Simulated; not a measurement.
# The vacancy V_O (site 2) in Li3VO4 (Pmn2_1) at charge +1, part 2 of 2

Aim: the structure, spin and electronic states of V_O (site 2) in Li3VO4 (Pmn2_1) with charge +1. The model is a cell of 64 host atoms with 1 O taken out.

Plane-wave PAW DFT, LDA; relaxation and single points of a defect supercell at fixed charge in a uniform background.

So far: Starting point; Relaxation, LDA.

## (3) Levels and charges at this geometry

Level of this step: plane-wave PAW DFT, LDA; single point of a charged defect supercell on the structure relaxed with LDA.

This run also reports how far each state near the gap is spread, and the spin density at the nuclei.

File qp1_M1.point/input.yaml:

```yaml
crystal:
  checkpoint: "../qp1_M1.relax_smeared.run"
  host: checkpoint
total_charge: 1
basis:
  ecutwfc: 420
  xc_grid: 2
hamiltonian:
  xc: lda
kpoints:
  mp_grid: { grid: [1, 1, 1] }
magnetization:
  spin_polarized: true
  initial_magnetization: 1
  spin_locking: { lock_magnetization: hard }
scf:
  occupations: { method: fermi_dirac, width: 0.01 }
  max_iter: 80
output:
  forces: true
  eigenvalues: true
  charged_corrections:
    epsilon: [3.25, 3.13, 3.33]
    static_epsilon: [6.65, 6.29, 7.7]
    defect_position: [0.372657, 0.555013, 0.317644]
  eigenstates: { localisation: true }
  populations: true
  efg: {}
  band_densities: [{ bands: [v1, v1] }, { bands: [c1, c1] }]
  write_density: true
  write_potential: true
  volumetric_format: npy
checkpoint:
  write: "../qp1_M1.point.run"
  compress: false
  write_wavefunctions: false
  write_every: 100000
```

The run is started by

```
> dft run input.yaml --threads 4 --pin off --max-ram 7536MiB --backend cpu --events-out ev --progress --plain --runs-dir out
```

Numbers of over 12 decimals in the logs are rounded to 6 here.

Log:

```text
[...]
crystal.checkpoint: the structure is that of <dir>, a `relax` run, at its step 7: its result, under lda at a charge of 1 e; 63 atoms read, 1 with a starting moment; this run starts in the magnetic order that was found there; [...]
[...]
Crystal: 63 atoms, lattice volume = 635.003 Å³
Basis set: ecut = 420 eV, 12421 PW (Γ), exchange–correlation on 128×128×128 points (8 copies of the dense FFT grid, shifted against one another)
Bands: 244, of which v1, the nominal top of the filled ones, is band 181 counted from 1 (180 counted from 0)
Symmetry: 1 space group operations
[...]
k-points: 1
[...]
Starting moments: Σ|m| = 1 μB on 1 of 63 sites
[...]
SCF iter   1: F=—  HF=-45025.701297 eV  |F-HF|=—  |Δ(HF+E_count)|=         —  Δρ=4.82e-2 (↑4.82e-2 ↓4.73e-2)  dr2=7.54e1  dr2_m=1.69e-1  M=1.000 μB ∫|m|=1.095 μB  β_m=0.30  ethr=3.10e-3  ⟨swp⟩=5.0  Hψ=1588  notcnv=0  defer=34
[...]
SCF iter  17: F=-45013.662645 eV  HF=-45013.662645 eV  |F-HF|=2.62e-8  |Δ(HF+E_count)|=   1.53e-8  Δρ=1.41e-6 (↑1.33e-6 ↓1.41e-6)  dr2=5.88e-8  dr2_m=1.80e-10  M=1.000 μB ∫|m|=1.177 μB  ethr=2.77e-11  ⟨swp⟩=11.5  Hψ=3405  notcnv=0
SCF 1 converged in 17 iterations: F = -45013.662645 eV  dr2 = 5.88e-8
[...]
SCF converged after 17 iterations
[...]
Magnetization: 1.0000 μB (181.0000 up, 180.0000 down)
Absolute magnetization: 1.1777 μB (∫|ρ↑−ρ↓|, with the PAW one-centre terms)
[...]
Per-site moments (μB) at R_I (Å): [(5.030655581659168e-5, 0.785067), (-7.937215482302795e-5, 0.784274), (-9.405462498834378e-5, 0.784700), [... 60 left out ...]
Free energy (F): -45013.662645 eV
[...]
Internal energy: -45013.662645 eV  (E = F + TS)
E sigma→0 (E₀):  -45013.662645 eV
Fermi energy:    5.635302 (↑ 5.881062, ↓ 4.650376) eV
[...]
--- Forces (eV/Å), atoms counted from 1 ---
  atom   1  Li     0.00039296    -0.00038157     0.00043755
  atom   2  Li    -0.00001416     0.00100643     0.00076380
  [... 2 atoms left out ...]
  atom   5  Li     0.00042596    -0.00086188    -0.00020760
  [... 4 atoms left out ...]
  atom  10  Li    -0.00016483    -0.00054068    -0.00063887
  [... 6 atoms left out ...]
  atom  17  Li    -0.00007346    -0.00016923     0.00522585
  [... 2 atoms left out ...]
  atom  20  Li     0.00003602     0.00293204     0.00139544
  [... 9 atoms left out ...]
  atom  30  V     -0.00060051     0.00181941    -0.00363955
  [... 6 atoms left out ...]
  atom  37  O     -0.00097566    -0.00019972     0.00023870
  [... 7 atoms left out ...]
  atom  45  O     -0.00030415    -0.00179751     0.00135885
  [... 4 atoms left out ...]
  atom  50  O      0.00056730    -0.00197614     0.00153406
  [... 10 atoms left out ...]
  atom  61  O      0.00006778    -0.00115221    -0.00273957
  atom  62  O      0.00001151     0.00174192     0.00496029
  [... 1 atom left out ...]
  max |Σ_I F_I| component: 5.52e-5 eV/Å
--- PAW observables at the nuclei: V_zz in 10²¹ V/m², potentials from the cell's mean, atoms counted from 1 ---
  [... 8 lines on atoms farther from the defect left out ...]
  atom   5  Li V_zz =    +0.365016   η = 0.1661   by run symmetry: allowed
            electrostatic potential = -167.150674 V   contact ρ = 91.517231 e/Å³   contact ρ_s (e/Å³): all electrons +0.008137, valence +0.007885
  [... 8 lines on atoms farther from the defect left out ...]
  atom  10  Li V_zz =    +0.364897   η = 0.1665   by run symmetry: allowed
[...]
atom  17  Li V_zz =    -0.101517   η = 0.7749   by run symmetry: allowed
[...]
atom  20  Li V_zz =    +0.271292   η = 0.6044   by run symmetry: allowed
[...]
atom  30  V  V_zz =   +12.453066   η = 0.1937   by run symmetry: allowed
[...]
atom  37  O  V_zz =    +1.445284   η = 0.4245   by run symmetry: allowed
[...]
atom  45  O  V_zz =    +3.768980   η = 0.3398   by run symmetry: allowed
[...]
atom  50  O  V_zz =    +3.769177   η = 0.3396   by run symmetry: allowed
[...]
atom  61  O  V_zz =    +1.888800   η = 0.5588   by run symmetry: allowed
[...]
atom  62  O  V_zz =    +3.954546   η = 0.4795   by run symmetry: allowed
[...]
F Makov-Payne    = n/a  (the rows are of the electrons' constant alone; dft place-levels tells what screens the charge)
[...]
--- Band table (eV) ---
[...]
--- Löwdin populations: 63 sites ---
  site symbol       q [e]    m [muB]
     0     Li      2.2649     0.0002
     1     Li      2.2664     0.0015
  [... 2 atoms left out ...]
     4     Li      2.2555     0.0216
  [... 4 atoms left out ...]
     9     Li      2.2555     0.0216
  [... 6 atoms left out ...]
    16     Li      2.2699     0.0053
  [... 2 atoms left out ...]
    19     Li      2.2537     0.0120
  [... 9 atoms left out ...]
    29      V     11.8598     0.9026
  [... 6 atoms left out ...]
    36      O      6.8148     0.0049
  [... 7 atoms left out ...]
    44      O      6.7524    -0.0159
  [... 4 atoms left out ...]
    49      O      6.7524    -0.0160
  [... 10 atoms left out ...]
    60      O      6.7924     0.0056
    61      O      6.7453    -0.0238
  [... 1 atom left out ...]
  spilling = 0.006344 (of n_electrons = 361.000000)
--- Band densities, each state counted as filled ---
  window                                       electrons  max residual (eV)  cut levels
  bands: [v1, v1]                    1.000000 + 1.000000             1.2e-5           0
  bands: [c1, c1]                    1.000000 + 1.000000             1.0e-5           0
```

Wall time 25 s (4 threads of Intel Xeon Platinum 8259CL at 2.50GHz (Skylake/Cascade Lake), shared host); peak memory 1.4 GiB.

From eigenstates.tsv, first k-point; energies on the run's zero. The participation number counts the atoms that a state is spread over, of 63; bands count from 0.

| spin | band | energy (eV) | occupation | participation | largest share on | share |
| --- | --- | --- | --- | --- | --- | --- |
| down | 174 | 2.999 | 1.00 | 20.3 | O42 | 0.09 |
| down | 175 | 3.031 | 1.00 | 23.6 | O53 | 0.10 |
| down | 176 | 3.034 | 1.00 | 26.9 | O42 | 0.06 |
| down | 177 | 3.104 | 1.00 | 18.9 | O49 | 0.11 |
| down | 178 | 3.134 | 1.00 | 18.6 | O53 | 0.13 |
| down | 179 | 3.142 | 1.00 | 24.1 | O46 | 0.09 |
| down | 180 | 6.155 | 0.00 | 2.3 | V30 | 0.65 |
| down | 181 | 7.032 | 0.00 | 1.9 | V30 | 0.71 |
| down | 182 | 7.080 | 0.00 | 2.1 | V30 | 0.68 |
| down | 183 | 7.309 | 0.00 | 4.6 | V31 | 0.43 |
| down | 184 | 7.312 | 0.00 | 4.6 | V31 | 0.44 |
| up | 175 | 3.031 | 1.00 | 23.8 | O53 | 0.10 |
| up | 176 | 3.031 | 1.00 | 26.6 | O42 | 0.07 |
| up | 177 | 3.103 | 1.00 | 18.8 | O49 | 0.11 |
| up | 178 | 3.132 | 1.00 | 18.5 | O53 | 0.13 |
| up | 179 | 3.141 | 1.00 | 24.1 | O46 | 0.09 |
| up | 180 | 5.116 | 1.00 | 2.1 | V30 | 0.68 |
| up | 181 | 6.647 | 0.00 | 2.0 | V30 | 0.69 |
| up | 182 | 6.700 | 0.00 | 2.0 | V30 | 0.68 |
| up | 183 | 7.303 | 0.00 | 5.7 | V31 | 0.36 |
| up | 184 | 7.308 | 0.00 | 4.6 | V31 | 0.44 |
| up | 185 | 7.350 | 0.00 | 11.3 | V31 | 0.22 |

Under LDA at the zone centre alone, the highest filled state is spin up, spread over 2 of 63 atoms, and the lowest empty one, 1.04 eV above it, is spin down, spread over 2 of 63 atoms.

Valence electrons by atom (Löwdin), nearest atoms first, with the excess over far atoms of the same element, which can also hold differences between inequivalent host sites (the log counts sites from 0):

| atom | distance from the centre (Å) | electrons | excess |
| --- | --- | --- | --- |
| V30 | 1.89 | 11.860 | 0.162 |
| Li5 | 2.22 | 2.255 | -0.009 |
| Li10 | 2.23 | 2.255 | -0.009 |
| Li20 | 2.49 | 2.254 | -0.010 |
| O62 | 2.75 | 6.745 | -0.049 |
| O45 | 2.84 | 6.752 | -0.042 |
| O50 | 2.85 | 6.752 | -0.042 |
| Li17 | 2.99 | 2.270 | 0.006 |

The largest moments in the atoms' spheres: V30 0.43, O62 -0.03, O50 -0.02, O45 -0.02, O61 0.01, O37 0.00 μB.

Contact couplings A = (2/3) μ0 ge μB gN μN ρs / (2S h), for each element's most abundant magnetic isotope:

| atom | isotope | distance from the centre (Å) | contact spin density (e/Å³) | A (MHz) |
| --- | --- | --- | --- | --- |
| V30 | 51V | 1.89 | 6.30 | 1099.6 |
| O61 | 17O | 3.06 | 0.0907 | -8.1 |
| V31 | 51V | 4.58 | 0.0436 | 7.6 |
| O41 | 17O | 3.09 | 0.0395 | -3.6 |
| O33 | 17O | 3.08 | 0.0395 | -3.5 |
| O37 | 17O | 3.08 | 0.0361 | -3.2 |
| O38 | 17O | 3.10 | 0.0361 | -3.2 |
| O55 | 17O | 5.33 | 0.0245 | -2.2 |
| Li10 | 7Li | 2.23 | 0.00816 | 2.1 |
| Li5 | 7Li | 2.22 | 0.00814 | 2.1 |

Spin density in the bc plane at fractional x = 0.373, through the centre, with atoms of Li and O within 0.45 Å of it.

Values in units of 1e-2 e/Å³, 13 rows by 16 columns, each cell a mean:
```
0.0 0.0 0.0 0.0 0.0 0.0 0.0 0.0 0.0 0.0 0.0 0.0 0.0 0.0 0.0 0.0
0.0 0.0 0.0 0.0 0.0 0.0 0.0 0.0 0.0 0.0 0.0 0.0 0.0 0.0 0.0 0.0
0.0 0.0 0.0 0.0 0.0 0.0 0.0 0.0 0.0 0.0 0.0 0.0 0.0 0.0 0.0 0.0
0.0 0.0 0.0 0.0 0.0 0.0 0.0 0.0 0.0 0.0 0.0 0.0 0.0 0.0 0.0 0.0
0.0 0.0 0.0 0.0 0.0 0.0 0.0 0.0 0.0 0.0 0.0 0.0 0.0 0.1 0.0 0.0
0.0 0.0 0.0 0.0 0.0 0.0 0.0 0.0 0.0 0.0 0.0 0.0 0.5 0.3 0.0 0.0
0.0 0.0 0.0 0.0 0.0 0.0 0.0 0.1 0.2 0.3 0.3 0.1 0.2 0.1 0.0 0.0
0.0 0.0 0.0 0.0 0.0 0.0 0.1 0.4 0.9 1.3 1.2 0.6 0.2 0.0 0.0 0.0
0.0 0.0 0.0 0.0 0.0 0.0 0.3 1.0 2.2 3.4 2.8 1.2 0.4 0.1 0.0 0.0
0.0 0.0 0.0 0.0 0.0 0.0 0.4 1.3 2.9 4.2 2.9 1.0 0.2 0.0 0.0 0.0
0.0 0.0 0.0 0.0 0.0 0.0 0.2 0.7 1.5 1.8 0.9 0.2 0.0 0.0 0.0 0.0
0.0 0.0 0.0 0.0 0.0 0.6 0.1 0.2 0.4 0.4 0.1 0.0 0.0 0.0 0.0 0.0
0.0 0.0 0.0 0.0 0.1 0.3 0.0 0.0 0.1 0.1 0.0 0.0 0.0 0.0 0.0 0.0
```
Columns run along b (9.5 Å), rows up along c (9.5 Å). Atoms in or near the plane, at fractional coordinates: Li at (0.13, 0.46), Li at (0.63, 0.95), Li at (0.35, 0.29), Li at (0.88, 0.79), Li at (0.13, 0.04), Li at (0.64, 0.57), Li at (0.38, 0.71), Li at (0.89, 0.21), O at (0.33, 0.09), O at (0.82, 0.58), O at (0.06, 0.82).

Electrostatic potential energy in the bc plane at fractional x = 0.373, through the centre, with atoms of Li and O within 0.45 Å of it. With pseudopotentials it is smooth inside the atoms' cores, unlike the true potential.

Ten even steps from '_' (-24 eV) to '@' (10 eV), each cell a mean:
```
@@##====##@@@@@@@@@@@@@@@@@@@@%%--__..++%%@@@@@@@@@@@@
@@@@%%%%@@@@@@@@@@@@@@@@@@@@@@%%++::==##@@@@@@@@@@@@@@
%%====##@@@@@@@@@@@@@@@@@@@@@@@@%%%%%%@@@@@@@@@@@@@@@@
..____--@@@@@@@@@@@@@@@@@@@@@@@@@@@@@@@@@@@@%%##%%@@%%
______--@@@@@@@@@@@@%%##%%@@@@@@@@@@@@@@@@%%==::==####
==..--%%@@@@@@@@@@**--::++%%@@@@@@@@@@@@@@##--..--##%%
@@@@@@@@@@@@@@@@%%==____==%%@@@@@@@@@@@@@@%%++++##@@@@
@@@@@@@@@@@@@@@@%%**====##@@@@@@@@@@@@@@@@@@%%%%@@@@@@
@@@@@@@@@@@@@@@@@@%%%%%%@@@@@@@@%%%%@@@@@@**++%%@@@@@@
@@@@@@@@@@@@@@@@@@@@@@@@@@@@@@##====##%%==____--@@@@@@
@@@@@@%%##%%@@@@@@@@@@@@@@@@%%==..::##%%::____--@@@@@@
@@@@##==::==%%@@@@@@@@@@@@@@%%++--++%%@@**::==%%@@@@@@
@@@@**..__--%%@@@@@@@@@@@@@@%%%%%%%%@@@@@@@@@@@@@@@@@@
@@@@##==--**%%@@@@@@@@@@@@@@@@@@@@@@@@@@@@@@@@@@@@@@@@
@@@@@@%%%%@@@@@@@@@@@@@@@@@@@@@@@@@@@@@@@@@@@@@@@@@@@@
@@@@@@@@@@@@@@@@%%%%%%%%@@@@@@@@@@@@@@@@@@@@@@@@@@@@@@
@@@@@@@@@@@@@@##==--**%%@@@@@@@@@@@@@@@@@@@@@@%%####%%
@@@@@@@@@@@@%%++::::++%%@@@@@@@@@@@@@@@@@@@@%%++::--**
@@@@@@@@@@@@%%##==++##@@@@@@@@@@@@@@@@@@@@@@%%--__..**
@@@@@@@@@@@@@@%%%%%%@@@@@@@@@@@@@@@@@@@@@@@@%%++--++%%
@@@@@@@@@@@@@@##==++@@@@@@@@@@@@@@@@@@@@@@%%@@%%%%%%@@
@@@@%%%%%%@@##..____**@@@@@@@@@@@@@@@@@@%%@@@@@@@@@@@@
@@##==--**%%**______##@@@@@@@@@@@@%%%%%%@@@@@@@@@@@@@@
%%++....++%%%%++--**@@@@@@@@@@%%**----**@@@@@@@@@@@@@@
```
Columns run along b (9.5 Å; values clipped at the 3rd and 97th percentile), rows up along c (9.5 Å). Atoms in or near the plane, at fractional coordinates: Li at (0.13, 0.46), Li at (0.63, 0.95), Li at (0.35, 0.29), Li at (0.88, 0.79), Li at (0.13, 0.04), Li at (0.64, 0.57), Li at (0.38, 0.71), Li at (0.89, 0.21), O at (0.33, 0.09), O at (0.82, 0.58), O at (0.06, 0.82).

Valence density in the bc plane at fractional x = 0.373, through the centre, with atoms of Li and O within 0.45 Å of it. It is the smooth field of the valence electrons, not physical close to the nuclei.

Ten steps, logarithmic in the rise over the least value, from '_' (0.0 e/Å³) to '@' (6.5 e/Å³), each cell a mean:
```
..::====::..::------::::::::::::**@@%%==....__________
::------..............::--====--==**++::....________..
++****++--..______....::==++==--::......::::..____..::
##@@@@##==..________..::====--::..__..::::::::....::==
%%@@@@##==..______....::--::::..____..::::::==##++--++
**%%##++::..____..::**##==....________....::**%%**--==
--==--::..........==%%%%++....__________....--==::..::
............::------++++::........____..::------::....
________..::======::......::::::......::==****++--..__
______....--======::......::::--====::==**%%@@##==::__
______..::::----::..____....::==##**--==##@@@@##==::..
....::++##++::....__________..--++--::--**####++--....
::::==%%@@**....____________________..::--==--::::::::
==----++++::......______________________........::::--
====::......::::....__________________________..::--==
==--........::::::..__________________________..::--==
::....____..::::++++::________________________..::::--
..________....--####--______________________..==##**::
....________..::====..________________....::::**@@%%--
........____..::----::..____________..::------==**==..
::::::......--++****==::..________..::--++++--::......
::::::....::++%%@@%%**--..________..::==++++--::......
..::++**----**%%@@%%++--..________..::------::..____..
..--##%%==::==**##**==::........--****--::....________
```
Columns run along b (9.5 Å), rows up along c (9.5 Å). Atoms in or near the plane, at fractional coordinates: Li at (0.13, 0.46), Li at (0.63, 0.95), Li at (0.35, 0.29), Li at (0.88, 0.79), Li at (0.13, 0.04), Li at (0.64, 0.57), Li at (0.38, 0.71), Li at (0.89, 0.21), O at (0.33, 0.09), O at (0.82, 0.58), O at (0.06, 0.82).

From the caveats of place-levels on the LDA run of this state at the zone centre alone, each cut to its opening words:

- charge +1 (1 μB): its only k-point is the zone centre, where a defect's energies can be off by tenths of an eV or more
- charge +1 (1 μB): the far atoms show a dipole or second moment of the defect's charge, for which the correction takes or leaves out 0.065 eV: further moments aren't read, and [...]
- charge +1 (1 μB): it set out from the moments of a save, which an earlier run chose
- charge +1 (1 μB): flagged: stability check not made

## (4) What came out

- charge: +1
- total moment: 1.00 μB, locked in the input
- energy gained in the first finished relaxation of this state as set up: 3.98 eV, from the randomly displaced start
- largest displacement from the ideal sites: 0.55 Å
- atoms nearest to the centre: V 1.89, Li 2.22, Li 2.23, Li 2.49, O 2.75, O 2.84, O 2.85 Å
- highest filled state at the first k-point: spin up, spread over 2 of 63 atoms
- lowest empty state at the first k-point: 1.04 eV above it, spin down, spread over 2 of 63 atoms
- largest contact hyperfine coupling: 1100 MHz (51V, V30)

What this shows: At charge +1 the cell relaxes by 3.98 eV from its start (a figure that depends in part on that start) in its first finished relaxation; after the last one (LDA) atoms stand up to 0.55 Å from the ideal sites; at the first k-point the highest filled state is spread over 2 of 63 atoms and the lowest empty one lies 1.04 eV above it. place-levels (LDA) holds charge +1 at 1 μB. The energy fell by 3.976 eV from the randomly displaced start; against the sites as typed, Li20 ends farthest off, by 0.55 Å, once the mean shift is taken out. Against a neutral run at the same places, place-levels reads the difference in charge as narrow (0.94 Å where it is widest against the cell, wide from 1.24 Å); the carrier so read can be that of either run. Limits: sampling at the zone centre alone can move energies of charged and open-shell states by tenths of an eV or more in cells of this size; LDA makes the gap too small and tends to spread out bound carriers.

[Logs are printed without paths, hosts, clocks, repeated set-up lines and the standing remarks that a program may print on its own settings, such as how far it seeks lower states.]

[Hosts, paths, dates, database ids (printed as entryN), source tags and the programs' standing remarks are cut or masked in the printed files.]

[A defect's name tells the site on which it was built; relaxed atoms can leave that site.]

[For some hosts the program warned that the k-mesh of the response run may be too coarse for force constants and the static dielectric constant; such warnings are not shown here.]
